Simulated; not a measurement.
## A failed many-body run on Bi2Se3 (Paraguanajuatite)

Aim: the G0W0 gap of Bi2Se3 (Paraguanajuatite). The first input has a fault.

Main program and level: unnamed code; G0W0 on PBE, plane waves, PAW.

### 1. The structure

The structure is trigonal, space group R-3m (No. 166). Conventional cell: a = 4.143 Å, b = 4.143 Å, c = 28.636 Å, α = 90.00°, β = 90.00°, γ = 120.00°. Nearest to Bi lie 6 Se at 2.85 to 3.07 Å. Se has 6 Bi at 3.07 Å nearest. Nearest to Se lie 3 Bi at 2.85 Å. Farther neighbours and most contacts between anions are not listed.

The cell and positions come from the Crystallography Open Database and are kept as given unless a step says otherwise. Spin-orbit coupling is left out unless a step names it. The default PAW set here is soft_2. Its files were made with PBE.

### 2. First try

The input, input.yaml:

```yaml
crystal:
  lattice:
    - [2.0715, 1.1959810826, 9.5453333333]
    - [-2.0715, 1.1959810826, 9.5453333333]
    - [0.0, -2.3919621653, 9.5453333333]
  atoms:
    - { symbol: Bi, position: [0.4008, 0.4008, 0.4008] }
    - { symbol: Bi, position: [0.5992, 0.5992, 0.5992] }
    - { symbol: Se, position: [0.0, 0.0, 0.0] }
    - { symbol: Se, position: [0.2117, 0.2117, 0.2117] }
    - { symbol: Se, position: [0.7883, 0.7883, 0.7883] }
kpoints:
  mp_grid: { grid: [4, 4, 4] }
hamiltonian:
  xc: pbe
scf:
  occupations: { method: fermi_dirac, width: 2.0 }
gw:
  n_empty_bands: 149
  ecut_chi: 60
  qp_bands: [v2, c2]
  qp_kpoints: band_edges
  screening: { model: contour_deformation }
```

On the command line:

```
dft run input.yaml --threads 3 --pin off --max-ram 92160MiB --backend cuda --events-out ev --progress --plain --runs-dir out --devices 1 --max-vram 13GiB  # rebuilt from the run's record
```

Numbers of over 12 decimals in the logs are rounded to 6 here.

What it wrote:

```text
band count auto-derived: 116 (N_el = 78.0; filled up to band 39; 47 by the electrons, moments and atoms)
GPUs: using 1 of 1 available (devices: 1).
Engine: dft, x86_64-unknown-linux-gnu
Pseudopotentials: kind: paw
Pseudopotential: Bi, paw, valence charge 15, recommended cutoff 420 eV (normal), Bi.paw
Pseudopotential: Se, paw, valence charge 16, recommended cutoff 420 eV (normal), Se.paw
Functional definition: PBE
  parameter kappa = 0.804
  parameter beta = 0.066725
  exchange = pbe_x(kappa = kappa, mu = beta*pi^2/3)
  correlation = pbe_c(beta = beta)
device memory: the entry about to start is reckoned to put 5.2 GiB on a device that reports 62.7 GiB free (of which the cap on the GPU budget leaves the run 13.0 GiB)
GPU FFT provider: cuFFT
GPU libraries: cuBLAS 13.8.2, cuFFT 12.4.0, cuSOLVER 12.3.4
Crystal: 5 atoms, lattice volume = 141.890 Å³
Basis set: ecut = 420 eV, 2743 PW (Γ)
Bands: 116, of which v1, the nominal top of the filled ones, is band 39 counted from 1 (38 counted from 0)
Symmetry: 12 space group operations
Space group: R-3m (ITA 166), of the structure as read, at distance tolerance 5.2e-5 Å
k-points: 13 of 64
Non-local potential: Bi, projectors of the file, l = 0: 2, l = 1: 2, l = 2: 2, l = 3: 2
Non-local potential: Se, projectors of the file, l = 0: 2, l = 1: 2, l = 2: 3, l = 3: 1
PAW form: soft (Blöchl's): semilocal exchange-correlation on the pseudo side does not see the compensation charge
PAW one-centre angular grid: Bi, 590 points (default); XC on 64 Gauss nodes
PAW one-centre angular grid: Se, 590 points (default); XC on 64 Gauss nodes
Initial density: superposition of atomic densities (neutral atoms: chi_scale 0, normalization atom), corrected by the library's trained network
Initial wavefunctions: pseudopotential atomic-orbital guess
GPU buffer pool allocated for 373248 grid points (all kernels)
GPU transforms: local potential and band sums: pruned to the plane-wave sphere, on 72×72×72
Functional: x = pbe(κ = 0.804, μ = 0.219515), c = pbe(β = 0.066725)
SCF iter   1: F=—  HF=-41218.753405 eV  |F-HF|=—  |Δ(HF+E_count)|=         —  Δρ=2.11e-2  dr2=1.49e0  ethr=1.77e-3  ⟨swp⟩=9.7  Hψ=7603  notcnv=0
preconditioner: auto → LDOS  [metal: Δε(μ)=0.267 eV  Ē_g=24.862 eV  σ=2.000 eV  W_gap=0.03  n_scr=36 (ndim 8)  ℏωp=16.5 eV  f_vac=0.032  D(μ)=2.71/eV (n_scr^D=16)  β→1.0]
SCF iter   2: F=—  HF=-41218.382816 eV  |F-HF|=—  |Δ(HF+E_count)|=   3.71e-1  Δρ=4.51e-3  dr2=3.09e-2  ethr=1.77e-3  ⟨swp⟩=1.0  Hψ=1742  notcnv=0
SCF iter   3: F=—  HF=-41218.385480 eV  |F-HF|=—  |Δ(HF+E_count)|=   2.66e-3  Δρ=2.75e-3  dr2=1.98e-2  ethr=3.96e-5  ⟨swp⟩=2.0  Hψ=2317  notcnv=0
SCF iter   4: F=—  HF=-41218.379007 eV  |F-HF|=—  |Δ(HF+E_count)|=   6.47e-3  Δρ=3.56e-4  dr2=1.67e-4  ethr=2.53e-5  ⟨swp⟩=2.1  Hψ=2321  notcnv=0
SCF iter   5: F=—  HF=-41218.379048 eV  |F-HF|=—  |Δ(HF+E_count)|=   4.04e-5  Δρ=1.07e-4  dr2=2.75e-5  ethr=2.14e-7  ⟨swp⟩=2.0  Hψ=2292  notcnv=0
SCF iter   6: F=—  HF=-41218.379043 eV  |F-HF|=—  |Δ(HF+E_count)|=   4.22e-6  Δρ=2.25e-5  dr2=7.99e-7  ethr=3.52e-8  ⟨swp⟩=2.5  Hψ=2150  notcnv=0
SCF iter   7: F=—  HF=-41218.379044 eV  |F-HF|=—  |Δ(HF+E_count)|=   5.19e-7  Δρ=8.31e-6  dr2=1.30e-7  ethr=1.28e-10  ⟨swp⟩=10.6  Hψ=8202  notcnv=0
SCF iter   8: F=-41218.379044 eV  HF=-41218.379044 eV  |F-HF|=8.37e-10  |Δ(HF+E_count)|=   8.28e-9  Δρ=1.43e-6  dr2=2.79e-9  ethr=1.28e-10  ⟨swp⟩=2.8  Hψ=2235  notcnv=0
SCF 1 converged in 8 iterations: F = -41218.379044 eV  dr2 = 2.79e-9
[...]
device memory: the entry about to start is reckoned to put 6.2 GiB (of the 6.3 GiB reckoned in all, the device holds 0.1 GiB already) on a device that reports 64.4 GiB free (of which the cap on the GPU budget leaves the run 12.9 GiB)
NSCF: frozen V_eff on 13 k-points
[...]
device memory: the entry about to start is reckoned to put 4.1 GiB on a device that reports 64.4 GiB free (of which the cap on the GPU budget leaves the run 13.0 GiB)
NSCF: frozen V_eff on 13 k-points
SCF converged after 8 iterations
Free energy (F): -41218.379044 eV
Harris-Foulkes:  -41218.379044 eV  (|F-HF|=8.37e-10)
Internal energy: -41183.567937 eV  (E = F + TS)
E sigma→0 (E₀):  -41200.973490 eV
Entropy (-TS):   -34.811107 eV (-6962.221 meV/atom)
Fermi energy:    9.364363 eV
--- Per-component energies (eV) ---
  E_band       = -1336.221697
  E_kinetic    = 972.992709
  E_local      = -10341.690527  (includes V_loc(G=0)·N_el)
  E_nonlocal   = -661.684455
  E_hartree    = 4597.412081
  E_xc         = -613.339585
  E_vxc        = -580.443743  (∫ρ·V_xc dr)
  E_paw        = -27062.878929  (= ΣΔE_a)
  E_vpaw       = 79.781431  (= ΣTr[D̂ρ^β])
  E_aug_tail   = -0.002652  (compensation charges beyond the density's cutoff)
  E_ewald      = -8074.376580
  E_smearing   = -34.811107  (= −TS)
  E_closure    = -0.000000  (closes the sum)
  Σ components = -41218.379044   (vs F -41218.379044, Δ=0.00e0)
--- Band table (eV; the first three rows and the last of 13) ---
  k-point 0: bands = [... 35 lower, 6.9293, 7.4751, 7.4751, 8.7781, 9.3243, 10.5936, 10.5936, 11.1939, ... 73 higher]
  k-point 1: bands = [... 35 lower, 7.0499, 7.4250, 7.5763, 8.2492, 10.2751, 11.0092, 11.3151, 11.7799, ... 73 higher]
  k-point 2: bands = [... 35 lower, 5.8665, 6.5704, 7.4395, 8.2337, 9.9163, 11.0265, 11.9122, 12.1066, ... 73 higher]
  k-point 12: bands = [... 35 lower, 7.2742, 7.2742, 7.3537, 8.3708, 9.6495, 10.8759, 10.8759, 11.1396, ... 73 higher]
```

Wall time 7 s (1 × NVIDIA H100 80GB HBM3 (shared by 6 runs) with 3 threads of AMD EPYC 7R13 (Zen 3), shared host); peak memory 1.1 GiB.

Q: What is the fault?

The self-consistent loop converged; the step after it was not made.

The fault: smeared occupations of electronvolts. A wide smearing fills conduction states and empties valence ones, so the start is no longer the insulator.

### 3. A better input

G0W0 replaces the xc potential by the self-energy, built once from these orbitals. Only a window of levels is corrected, while the sums run over the empty bands that the input names.

input.yaml, as its differences from that of step 2:

```diff
@@ -16,3 +16,3 @@
 scf:
-  occupations: { method: fermi_dirac, width: 2.0 }
+  occupations: { method: fixed }
 gw:
```

What it wrote:

```text
GPUs: using 1 of 1 available (devices: 1).
[...]
GPU FFT provider: cuFFT
GPU libraries: cuBLAS 13.8.2, cuFFT 12.4.0, cuSOLVER 12.3.4
Crystal: 5 atoms, lattice volume = 141.890 Å³
Basis set: ecut = 420 eV, 2743 PW (Γ)
Bands: 47, of which v1, the nominal top of the filled ones, is band 39 counted from 1 (38 counted from 0)
[... 1 set-up line as in the run before ...]
[...]
k-points: 13 of 64
[...]
GPU buffer pool allocated for 373248 grid points (all kernels)
[...]
SCF iter   1: F=—  HF=-41202.230865 eV  |F-HF|=—  |Δ(HF+E_count)|=         —  Δρ=1.34e-3  dr2=5.62e-3  ethr=1.77e-3  ⟨swp⟩=5.0  Hψ=1969  notcnv=0  defer=72
[...]
SCF iter   7: F=-41202.229253 eV  HF=-41202.229253 eV  |F-HF|=2.73e-8  |Δ(HF+E_count)|=   2.04e-7  Δρ=5.70e-6  dr2=4.95e-8  ethr=1.28e-10  ⟨swp⟩=10.5  Hψ=2638  notcnv=0
SCF 1 converged in 7 iterations: F = -41202.229253 eV  dr2 = 4.95e-8
[...]
7    38      7.7944   -17.0656     2.1715   -14.8024  0.7186     7.7018     7.7027  root
     7    39      8.8021   -15.4275     0.7053   -14.7918  0.7357     8.8711     8.8717  root
     7    40      9.5571   -10.8978    -2.4506   -13.5526  0.7448     9.7840     9.7614  root ?
     7    41     10.6046   -10.0479    -3.0507   -13.4623  0.7473    10.9095    10.9683  root ?
     8    38      7.9593   -16.8939     1.8514   -14.9961  0.7388     7.9127     7.9130  root
     8    39      8.8075   -16.7371     1.2376   -15.5553  0.7420     8.8630     8.8634  root
     8    40      9.9529    -9.8978    -2.8387   -13.0985  0.7678    10.2347    10.3149  root ?
     8    41     10.9994   -10.2570    -3.1239   -13.7608  0.7508    11.3451    11.3793  root ?
    12    38      7.6981   -17.0173     2.2532   -14.6664  0.7117     7.5991     7.6004  root
    12    39      8.6222   -15.8052     1.0984   -14.7460  0.7266     8.6611     8.6615  root
    12    40      9.7111   -10.5930    -2.7413   -13.5450  0.7337     9.9510     9.9218  root ?
    12    41     10.7810   -10.1928    -3.1285   -13.6828  0.7309    11.0924    11.1424  root ?
[key lines of the parts left out:]
SCF converged after 7 iterations
Free energy (F): -41202.229253 eV
Fermi energy:    9.072591 eV
```

Wall time 13 s (1 × NVIDIA H100 80GB HBM3 (shared by 6 runs) with 3 threads); peak memory 1.3 GiB; 23 s of CPU time.

This step gave:

```yaml
bands_summed: 188
rpa_eps_infinity_on_this_mesh_eigenvalues: 21.26, 21.26, 51.44
plane_waves_in_the_screening_matrix: 157
q_points_in_the_mesh: 64
g0w0_gap_on_the_mesh: 0.3414 eV
k_of_the_valence_top: 0, 0, 0
k_of_the_conduction_bottom: 0, 0, 0
starting_gap_on_the_mesh: 0.2284 eV
z_at_the_valence_top: 0.7417
z_at_the_conduction_bottom: 0.7706
least_direct_g0w0_gap_on_the_computed_points: 0.3414 eV
```

The gap on the mesh goes from 0.23 eV to 0.34 eV, a correction of +0.11 eV. The program marks an edge row as in doubt. Between the two edge states, bare exchange in place of the xc potential would open the gap by 3.49 eV, and correlation takes back 3.38 eV.

### 4. Summary of results

```
first try  : the many-body step was refused after 7 s
better run : G0W0 gap on the mesh 0.34 eV (4×4×4 mesh, 149 empty bands, screening to 60 eV)
```

In words: The second run differs in: smearing (eV). Bands and cutoff are finite, so the gap is not at the basis limit. The miss can reach some tenths of an eV and take either sign; the mesh is an error of its own. The RPA ε∞ on this mesh reaches over 25; with a narrow direct gap a coarse mesh can overstate it, and the correction is then too small. The many-body steps are scalar-relativistic: spin-orbit coupling is not in them. The program marks a band-edge row as in doubt, so the gap is less sure than its digits.

[Paths, hosts, dates, memory and timing lines, banners, echoed tables and standing remarks are left out of the program output.]

[Logs are printed without paths, hosts, clocks, repeated set-up lines and the standing remarks that a program may print on its own settings, such as how far it seeks lower states.]

[Runs of the session that timed out or met a known fault of the program may be left out.]

[Cells called generated may have been cut or substituted from an entry of the Crystallography Open Database or the Materials Project.]

[Hosts, paths, dates, database ids (printed as entryN), source tags and the programs' standing remarks are cut or masked in the printed files.]
